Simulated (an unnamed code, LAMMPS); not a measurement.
**Which site? a vacancy of O in amorphous 29Ga2O3-71GeO2 (mol %) (86 atoms)**

Aim: make a vacancy of O at several sites of amorphous 29Ga2O3-71GeO2 (mol %) (86 atoms), relax each, and compare their energies.

Program: the unnamed code. Level of theory: Kohn-Sham DFT, PBE, PAW (set soft_2), plane waves. Results are calculated unless marked as measured.

## 1. Starting point

The cell holds 86 atoms: 14 Ga, 17 Ge and 55 O. Its edges and angles: a = 10.758 Å, b = 10.758 Å, c = 10.758 Å, α = 90.0°, β = 90.0°, γ = 90.0°. 86 atoms (14 Fe, 17 Ge, 55 O) placed at random at 3.93 g/cm³, melted at 5000 K for 10 ps at fixed volume with the Morse and Coulomb pair potential with partial charges (Pedone, Malavasi, Menziani, Cormack and Segre, J. Phys. Chem. B 110, 11780 (2006)). Quenched from 5000 K to 300 K at 100 K/ps and fixed volume, held 5 ps, then minimised at fixed cell. Then Fe was replaced by Ga and the cell scaled by 1.006 (the potential has no terms for the new elements, so the cell is a start for a DFT relaxation).

Limits known from the start: The quench rate of 100 K/ps is orders of magnitude faster than experiment, which tends to freeze in extra defects. The starting topology of bonds comes from the classical model, and needn't be the one that DFT or experiment would give. The Brillouin zone is sampled at Γ only, in a cell whose shortest periodic width is 11 Å.

## 2. Single point at the start

The forces at the start show how far the geometry lies from a minimum of this functional.

The input, input.yaml:

```yaml
crystal:
  lattice:
    - [10.75796, 0.0, 0.0]
    - [0.0, 10.75796, 0.0]
    - [0.0, 0.0, 10.75796]
  atoms:
    - { symbol: Ga, position: [0.6345, 0.54489, 0.97146] }
    - { symbol: Ga, position: [0.30862, 0.84131, 0.55117] }
    - { symbol: Ga, position: [0.62842, 0.28034, 0.4437] }
    - { symbol: Ga, position: [0.32419, 0.45639, 0.0544] }
    - { symbol: Ga, position: [0.28178, 0.68774, 0.24669] }
    - { symbol: Ga, position: [0.55337, 0.63675, 0.55524] }
    - { symbol: Ga, position: [0.06543, 0.63704, 0.07573] }
    - { symbol: Ga, position: [0.427, 0.536, 0.79976] }
    - { symbol: Ga, position: [0.38802, 0.9529, 0.32077] }
    - { symbol: Ga, position: [0.39164, 0.74315, 0.99996] }
    - { symbol: Ga, position: [0.52467, 0.47825, 0.26315] }
    - { symbol: Ga, position: [0.71003, 0.02659, 0.32408] }
    - { symbol: Ga, position: [0.89778, 0.93212, 0.12121] }
    - { symbol: Ga, position: [0.63112, 0.75135, 0.27495] }
    - { symbol: Ge, position: [0.06261, 0.58774, 0.40559] }
    - { symbol: Ge, position: [0.77308, 0.02046, 0.61215] }
    - { symbol: Ge, position: [0.49204, 0.17631, 0.16393] }
    - { symbol: Ge, position: [0.30467, 0.21, 0.83891] }
    - { symbol: Ge, position: [0.87208, 0.15597, 0.8713] }
    - { symbol: Ge, position: [0.17088, 0.76297, 0.81733] }
    - { symbol: Ge, position: [0.22444, 0.98464, 0.05195] }
    - { symbol: Ge, position: [0.33824, 0.43554, 0.49016] }
    - { symbol: Ge, position: [0.8635, 0.74756, 0.58087] }
    - { symbol: Ge, position: [0.8666, 0.73635, 0.90179] }
    - { symbol: Ge, position: [0.2239, 0.14145, 0.54311] }
    - { symbol: Ge, position: [0.59763, 0.2797, 0.77815] }
    - { symbol: Ge, position: [0.61184, 0.90288, 0.03775] }
    - { symbol: Ge, position: [0.55771, 0.82883, 0.75298] }
    - { symbol: Ge, position: [0.80771, 0.50891, 0.26273] }
    - { symbol: Ge, position: [0.00775, 0.35399, 0.07477] }
    - { symbol: Ge, position: [0.04232, 0.11176, 0.27866] }
    - { symbol: O, position: [0.87656, 0.77388, 0.74176] }
    - { symbol: O, position: [0.70631, 0.41328, 0.34983] }
    - { symbol: O, position: [0.32217, 0.01817, 0.50204] }
    - { symbol: O, position: [0.19203, 0.88454, 0.92718] }
    - { symbol: O, position: [0.61762, 0.30338, 0.62164] }
    - { symbol: O, position: [0.30721, 0.67663, 0.82337] }
    - { symbol: O, position: [0.49254, 0.86824, 0.89891] }
    - { symbol: O, position: [0.60959, 0.17806, 0.27663] }
    - { symbol: O, position: [0.93996, 0.77514, 0.05395] }
    - { symbol: O, position: [0.36957, 0.11283, 0.24621] }
    - { symbol: O, position: [0.1099, 0.11774, 0.42417] }
    - { symbol: O, position: [0.79283, 0.59822, 0.92563] }
    - { symbol: O, position: [0.46521, 0.79771, 0.61768] }
    - { symbol: O, position: [0.13435, 0.45288, 0.06349] }
    - { symbol: O, position: [0.30777, 0.37167, 0.87215] }
    - { symbol: O, position: [0.72305, 0.9134, 0.16925] }
    - { symbol: O, position: [0.54086, 0.77136, 0.11523] }
    - { symbol: O, position: [0.03989, 0.2455, 0.19001] }
    - { symbol: O, position: [0.54875, 0.05212, 0.07218] }
    - { symbol: O, position: [0.89314, 0.04949, 0.27587] }
    - { symbol: O, position: [0.7274, 0.83614, 0.93954] }
    - { symbol: O, position: [0.53106, 0.63666, 0.37542] }
    - { symbol: O, position: [0.96358, 0.27323, 0.9411] }
    - { symbol: O, position: [0.72158, 0.21498, 0.85801] }
    - { symbol: O, position: [0.46477, 0.38174, 0.40404] }
    - { symbol: O, position: [0.56936, 0.66874, 0.77827] }
    - { symbol: O, position: [0.87187, 0.09167, 0.71904] }
    - { symbol: O, position: [0.41639, 0.51827, 0.60997] }
    - { symbol: O, position: [0.2719, 0.29362, 0.52317] }
    - { symbol: O, position: [0.71628, 0.10929, 0.48997] }
    - { symbol: O, position: [0.26669, 0.12182, 0.97232] }
    - { symbol: O, position: [0.94602, 0.48844, 0.36339] }
    - { symbol: O, position: [0.89901, 0.45891, 0.13176] }
    - { symbol: O, position: [0.35763, 0.53175, 0.22244] }
    - { symbol: O, position: [0.65182, 0.52304, 0.14948] }
    - { symbol: O, position: [0.57365, 0.423, 0.8437] }
    - { symbol: O, position: [0.46038, 0.19537, 0.7974] }
    - { symbol: O, position: [0.72224, 0.67562, 0.56009] }
    - { symbol: O, position: [0.99339, 0.68132, 0.51516] }
    - { symbol: O, position: [0.78695, 0.66999, 0.28505] }
    - { symbol: O, position: [0.10507, 0.00437, 0.1633] }
    - { symbol: O, position: [0.24096, 0.6797, 0.06952] }
    - { symbol: O, position: [0.21188, 0.53226, 0.449] }
    - { symbol: O, position: [0.45144, 0.57105, 0.98645] }
    - { symbol: O, position: [0.30692, 0.79918, 0.37893] }
    - { symbol: O, position: [0.09874, 0.66007, 0.26427] }
    - { symbol: O, position: [0.18528, 0.82397, 0.67047] }
    - { symbol: O, position: [0.56121, 0.91202, 0.34871] }
    - { symbol: O, position: [0.32772, 0.89343, 0.13907] }
    - { symbol: O, position: [0.89248, 0.04062, 0.98099] }
    - { symbol: O, position: [0.45419, 0.32265, 0.11444] }
    - { symbol: O, position: [0.22234, 0.15054, 0.70905] }
    - { symbol: O, position: [0.65422, 0.94478, 0.6948] }
    - { symbol: O, position: [0.04985, 0.67687, 0.88009] }
    - { symbol: O, position: [0.83707, 0.89893, 0.52535] }
kpoints:
  mp_grid: { grid: [1, 1, 1] }
hamiltonian:
  xc: pbe
scf:
  occupations: { method: fixed }
output:
  forces: true
```

The run is started by

```sh
> dft run input.yaml --threads 4 --pin off --max-ram 8192MiB --backend cpu --events-out ev --progress --plain --runs-dir out
```

Numbers of over 12 decimals in the logs are rounded to 6 here.

The log of the run:

```text
Engine: dft, aarch64-unknown-linux-gnu
Pseudopotentials: kind: paw
Pseudopotential: Ga, paw, valence charge 13, recommended cutoff 420 eV (normal), Ga.paw
Pseudopotential: Ge, paw, valence charge 14, recommended cutoff 420 eV (normal), Ge.paw
Pseudopotential: O, paw, valence charge 6, recommended cutoff 420 eV (normal), O.paw
[... 5 lines on functional and potentials left out ...]
Crystal: 86 atoms, lattice volume = 1245.059 Å³
Basis set: ecut = 420 eV, 24303 PW (Γ), exchange–correlation on 144×144×144 points (8 copies of the dense FFT grid, shifted against one another)
Bands: 461, of which v1, the nominal top of the filled ones, is band 375 counted from 1 (374 counted from 0)
Symmetry: 1 space group operations
Space group: P1 (ITA 1), of the structure as read, at distance tolerance 1.1e-4 Å
k-points: 1
[... 7 lines on functional and potentials left out ...]
Initial density: superposition of atomic densities (neutral atoms: chi_scale 0, normalization atom), corrected by the library's trained network
Initial wavefunctions: pseudopotential atomic-orbital guess
Functional: x = pbe(κ = 0.804, μ = 0.219515), c = pbe(β = 0.066725)
SCF iter   1: F=—  HF=-157175.757620 eV  |F-HF|=—  |Δ(HF+E_count)|=         —  Δρ=2.89e-3  dr2=1.09e-1  ethr=1.77e-3  ⟨swp⟩=5.0  Hψ=1442  notcnv=0  defer=84
preconditioner: auto → Resta (q_TF=auto, 2.507 Å⁻¹)  ε∞=3.3  [insulator: Δε(μ)=1.100 eV  Ē_g=19.055 eV  n_scr=340 (ndim 8)  ℏωp=28.8 eV  f_vac=0.222  ε∞_Penn≈3.3]
SCF iter   2: F=—  HF=-157175.754822 eV  |F-HF|=—  |Δ(HF+E_count)|=   2.80e-3  Δρ=1.54e-3  dr2=2.15e-2  ethr=1.45e-5  ⟨swp⟩=2.0  Hψ=792  notcnv=0  defer=84
SCF iter   3: F=—  HF=-157175.756482 eV  |F-HF|=—  |Δ(HF+E_count)|=   1.66e-3  Δρ=6.78e-4  dr2=6.75e-3  ethr=2.87e-6  ⟨swp⟩=3.0  Hψ=660  notcnv=0  defer=84
SCF iter   4: F=—  HF=-157175.756257 eV  |F-HF|=—  |Δ(HF+E_count)|=   2.25e-4  Δρ=1.97e-4  dr2=5.48e-4  ethr=9.00e-7  ⟨swp⟩=2.0  Hψ=629  notcnv=0  defer=84
SCF iter   5: F=—  HF=-157175.756376 eV  |F-HF|=—  |Δ(HF+E_count)|=   1.19e-4  Δρ=1.27e-4  dr2=2.00e-4  ethr=7.31e-8  ⟨swp⟩=2.0  Hψ=652  notcnv=0  defer=80
SCF iter   6: F=—  HF=-157175.756350 eV  |F-HF|=—  |Δ(HF+E_count)|=   2.55e-5  Δρ=3.70e-5  dr2=1.84e-5  ethr=2.66e-8  ⟨swp⟩=2.0  Hψ=650  notcnv=0  defer=77
SCF iter   7: F=—  HF=-157175.757902 eV  |F-HF|=—  |Δ(HF+E_count)|=   1.55e-3  Δρ=1.84e-5  dr2=4.52e-6  ethr=2.45e-9  ⟨swp⟩=2.0  Hψ=836  notcnv=0  defer=77
SCF iter   8: F=—  HF=-157175.757903 eV  |F-HF|=—  |Δ(HF+E_count)|=   1.10e-6  Δρ=7.86e-6  dr2=8.65e-7  ethr=6.02e-10  ⟨swp⟩=2.0  Hψ=733  notcnv=0  defer=77
SCF iter   9: F=—  HF=-157175.757903 eV  |F-HF|=—  |Δ(HF+E_count)|=   8.79e-8  Δρ=3.23e-6  dr2=1.51e-7  ethr=1.15e-10  ⟨swp⟩=2.0  Hψ=734  notcnv=0  defer=77
SCF iter  10: F=-157175.757903 eV  HF=-157175.757903 eV  |F-HF|=4.06e-8  |Δ(HF+E_count)|=   3.74e-8  Δρ=1.47e-6  dr2=3.28e-8  ethr=1.33e-11  ⟨swp⟩=4.0  Hψ=1334  notcnv=0
SCF 1 converged in 10 iterations: F = -157175.757903 eV  dr2 = 3.28e-8
  greatest PAW one-centre occupation: 0.999 electrons in one spin orbital (limit 2), on the Ge atom at site 26 (counted from 0), in its partial waves of l = 2
SCF converged after 10 iterations
Free energy (F): -157175.757903 eV
Harris-Foulkes:  -157175.757903 eV  (|F-HF|=4.06e-8)
Internal energy: -157175.757903 eV  (E = F + TS)
E sigma→0 (E₀):  -157175.757903 eV
Fermi energy:    4.384723 eV
--- Per-component energies (eV) ---
  E_band       = -5795.806433
  E_kinetic    = 13112.229587
  E_local      = -117522.765868  (includes V_loc(G=0)·N_el)
  E_nonlocal   = 15951.011305
  E_hartree    = 51564.731212
  E_xc         = -6222.460557
  E_vxc        = -6984.789631  (∫ρ·V_xc dr)
  E_paw        = -71143.105460  (= ΣΔE_a)
  E_vpaw       = -13481.080751  (= ΣTr[D̂ρ^β])
  E_aug_tail   = 0.139081  (compensation charges beyond the density's cutoff)
  E_ewald      = -42915.537202
  E_smearing   = -0.000000  (= −TS)
  E_closure    = 0.000000  (closes the sum)
  Σ components = -157175.757903   (vs F -157175.757903, Δ=0.00e0)
--- Forces (eV/Å), atoms counted from 1 ---
  atom   1  Ga     0.87063083    -0.03797041     0.23912949
  atom   2  Ga    -0.21514503     0.35675696     1.08663887
  atom   3  Ga     0.22243744     0.37472033     0.52363306
  atom   4  Ga     0.11033263    -0.85300508     0.18795253
  atom   5  Ga    -0.96002164    -0.42345468    -0.09367833
  atom   6  Ga     0.58799085     0.88748755    -0.39532625
  atom   7  Ga     0.67376436     0.31172747    -0.19923463
  atom   8  Ga    -0.10652788     0.29472212    -0.12772244
  atom   9  Ga     0.56441651     0.84162040    -1.07685509
  atom  10  Ga    -0.00280283     0.45465125    -0.52651465
  atom  11  Ga     0.26921710     0.46063639     0.47921295
  atom  12  Ga    -1.34396944     0.30786146    -0.42545457
  atom  13  Ga    -0.63029671     1.23247995    -0.97406239
  atom  14  Ga    -0.20564505    -0.22820678     0.33389689
[...]
atom  85  O     -1.35354752    -1.33615176     0.88171489
  atom  86  O      0.92690024     0.59291663    -1.25685908
  max |Σ_I F_I| component: 1.22e-5 eV/Å
```

Wall time 29 s (4 threads of Arm Neoverse N1, shared host); peak memory 1.8 GiB.

The column dr2 measures how far the density is from self-consistency, as an energy; F and HF (Harris–Foulkes) agree once it is small.

The r.m.s. force at the start is 0.86 eV/Å.

## 3. Relaxation

The atoms are relaxed in the fixed cell, aiming at the force tolerance of the input.

The input, input.yaml:

```yaml
crystal:
  lattice:
    - [10.75796, 0.0, 0.0]
    - [0.0, 10.75796, 0.0]
    - [0.0, 0.0, 10.75796]
  atoms:
    [... the 86 atom lines of step 2 ...]
kpoints:
  mp_grid: { grid: [1, 1, 1] }
hamiltonian:
  xc: pbe
scf:
  occupations: { method: fixed }
output:
  forces: true
relax:
  f_tol: 0.05
  max_steps: 120
```

The log of the run:

```text
[...]
Crystal: 86 atoms, lattice volume = 1245.059 Å³
Basis set: ecut = 420 eV, 24303 PW (Γ), exchange–correlation on 144×144×144 points (8 copies of the dense FFT grid, shifted against one another)
Bands: 461, of which v1, the nominal top of the filled ones, is band 375 counted from 1 (374 counted from 0)
Symmetry: 1 space group operations
[...]
k-points: 1
[...]
SCF iter   1: F=—  HF=-157175.757622 eV  |F-HF|=—  |Δ(HF+E_count)|=         —  Δρ=2.89e-3  dr2=1.09e-1  ethr=1.77e-3  ⟨swp⟩=5.0  Hψ=1442  notcnv=0  defer=84
[...]
SCF iter   5: F=—  HF=-157175.757896 eV  |F-HF|=—  |Δ(HF+E_count)|=   1.06e-4  Δρ=1.27e-4  dr2=2.00e-4  ethr=7.31e-8  ⟨swp⟩=2.0  Hψ=652  notcnv=0  defer=84
SCF iter   6: F=-157175.757896 eV  HF=-157175.757896 eV  |F-HF|=6.88e-7  |Δ(HF+E_count)|=   7.57e-8  Δρ=3.71e-5  dr2=1.84e-5  ethr=8.33e-9  ⟨swp⟩=2.0  Hψ=1480  notcnv=0
SCF 1 converged in 6 iterations: F = -157175.757896 eV  dr2 = 1.84e-5
[...]
relax step   1: F+E_penalty+E_count = -157175.75789632 eV  Δ(F+E_penalty+E_count) = +0.000e0 eV  max|allowed force component| = 2.767e0 eV/Å  Δτ_max = 0.0000 Å  (6 SCF iters, dr2 threshold 6.25e-5 eV, accepted)
[...]
relax step   2: F+E_penalty+E_count = -157179.06328339 eV  Δ(F+E_penalty+E_count) = -3.305e0 eV  max|allowed force component| = 1.132e0 eV/Å  Δτ_max = 0.1387 Å  (7 SCF iters, dr2 threshold 1.00e-4 eV, accepted)
[...]
relax step   3: F+E_penalty+E_count = -157180.60830830 eV  Δ(F+E_penalty+E_count) = -1.545e0 eV  max|allowed force component| = 6.383e-1 eV/Å  Δτ_max = 0.1585 Å  (7 SCF iters, dr2 threshold 8.00e-5 eV, accepted)
relax step   4: F+E_penalty+E_count = -157181.35310351 eV  Δ(F+E_penalty+E_count) = -7.448e-1 eV  max|allowed force component| = 4.282e-1 eV/Å  Δτ_max = 0.2000 Å  (8 SCF iters, dr2 threshold 6.81e-5 eV, accepted)
relax step   5: F+E_penalty+E_count = -157181.64970853 eV  Δ(F+E_penalty+E_count) = -2.966e-1 eV  max|allowed force component| = 3.807e-1 eV/Å  Δτ_max = 0.1951 Å  (8 SCF iters, dr2 threshold 5.83e-5 eV, accepted)
relax step   6: F+E_penalty+E_count = -157181.83365527 eV  Δ(F+E_penalty+E_count) = -1.839e-1 eV  max|allowed force component| = 2.136e-1 eV/Å  Δτ_max = 0.2000 Å  (7 SCF iters, dr2 threshold 6.52e-5 eV, accepted)
relax step   7: F+E_penalty+E_count = -157181.91553108 eV  Δ(F+E_penalty+E_count) = -8.188e-2 eV  max|allowed force component| = 1.945e-1 eV/Å  Δτ_max = 0.2000 Å  (7 SCF iters, dr2 threshold 1.44e-5 eV, accepted)
relax step   8: F+E_penalty+E_count = -157182.00038390 eV  Δ(F+E_penalty+E_count) = -8.485e-2 eV  max|allowed force component| = 1.746e-1 eV/Å  Δτ_max = 0.2000 Å  (7 SCF iters, dr2 threshold 1.19e-5 eV, accepted)
relax step   9: F+E_penalty+E_count = -157182.05813286 eV  Δ(F+E_penalty+E_count) = -5.775e-2 eV  max|allowed force component| = 3.886e-1 eV/Å  Δτ_max = 0.1950 Å  (6 SCF iters, dr2 threshold 2.46e-5 eV, accepted)
relax step  10: F+E_penalty+E_count = -157182.10756401 eV  Δ(F+E_penalty+E_count) = -4.943e-2 eV  max|allowed force component| = 2.761e-1 eV/Å  Δτ_max = 0.1929 Å  (7 SCF iters, dr2 threshold 1.00e-4 eV, accepted)
relax step  11: F+E_penalty+E_count = -157182.05957417 eV  Δ(F+E_penalty+E_count) = +4.799e-2 eV  max|allowed force component| = 5.606e-1 eV/Å  Δτ_max = 0.2000 Å  (7 SCF iters, dr2 threshold 3.85e-5 eV, rejected (line search))
relax step  12: F+E_penalty+E_count = -157182.14028576 eV  Δ(F+E_penalty+E_count) = -3.272e-2 eV  max|allowed force component| = 1.187e-1 eV/Å  Δτ_max = 0.0960 Å  (10 SCF iters, accepted)
relax step  13: F+E_penalty+E_count = -157182.12601480 eV  Δ(F+E_penalty+E_count) = +1.427e-2 eV  max|allowed force component| = 2.277e-1 eV/Å  Δτ_max = 0.1000 Å  (8 SCF iters, dr2 threshold 2.61e-6 eV, rejected (line search))
relax step  14: F+E_penalty+E_count = -157182.14833287 eV  Δ(F+E_penalty+E_count) = -8.047e-3 eV  max|allowed force component| = 6.056e-2 eV/Å  Δτ_max = 0.0398 Å  (9 SCF iters, accepted)
[...]
relax step  15: F+E_penalty+E_count = -157182.14974986 eV  Δ(F+E_penalty+E_count) = -1.417e-3 eV  max|allowed force component| = 4.119e-2 eV/Å  Δτ_max = 0.0500 Å  (9 SCF iters, accepted)
SCF converged after 9 iterations
Free energy (F): -157182.149750 eV
[...]
Internal energy: -157182.149750 eV  (E = F + TS)
E sigma→0 (E₀):  -157182.149750 eV
Fermi energy:    4.066148 eV
[...]
Σ components = -157182.149750   (vs F -157182.149750, Δ=0.00e0)
--- Forces (eV/Å), atoms counted from 1 ---
  atom   1  Ga     0.02084152     0.02417939    -0.00287659
  atom   2  Ga     0.02783492     0.00148629     0.00240300
  atom   3  Ga     0.00656628    -0.01418204    -0.00620401
  atom   4  Ga    -0.00628195    -0.01069369     0.00853447
[...]
atom  86  O     -0.01230051     0.00910477    -0.00300041
  max |Σ_I F_I| component: 5.53e-5 eV/Å
--- Relaxed structure (15 steps of the walk, 13 accepted, 0 SCFs on fresh bases) ---
  F+E_penalty+E_count = -157182.14974986 eV   max|allowed force component| = 4.119e-2 eV/Å
  atoms:
    - { symbol: Ga, position: [0.636747, 0.516618, 0.990827] }
    - { symbol: Ga, position: [0.313411, 0.867138, 0.539724] }
    - { symbol: Ga, position: [0.651863, 0.259037, 0.451407] }
    - { symbol: Ga, position: [0.358644, 0.435097, 0.056634] }
[...]
- { symbol: O, position: [0.858880, 0.891280, 0.537838] }
```

Run time: 5.9 min. Hardware: 4 threads; peak memory 1.8 GiB; 22 min of CPU time.

The relaxation converged after 15 steps, 6.39 eV below its start, with a largest force component of 0.041 eV/Å.

[end of part 1 of 3]

[Logs are printed without paths, hosts, clocks, repeated set-up lines and the standing remarks that a program may print on its own settings, such as how far it seeks lower states.]

[Hosts, paths, dates, database ids (printed as entryN), source tags and the programs' standing remarks are cut or masked in the printed files.]
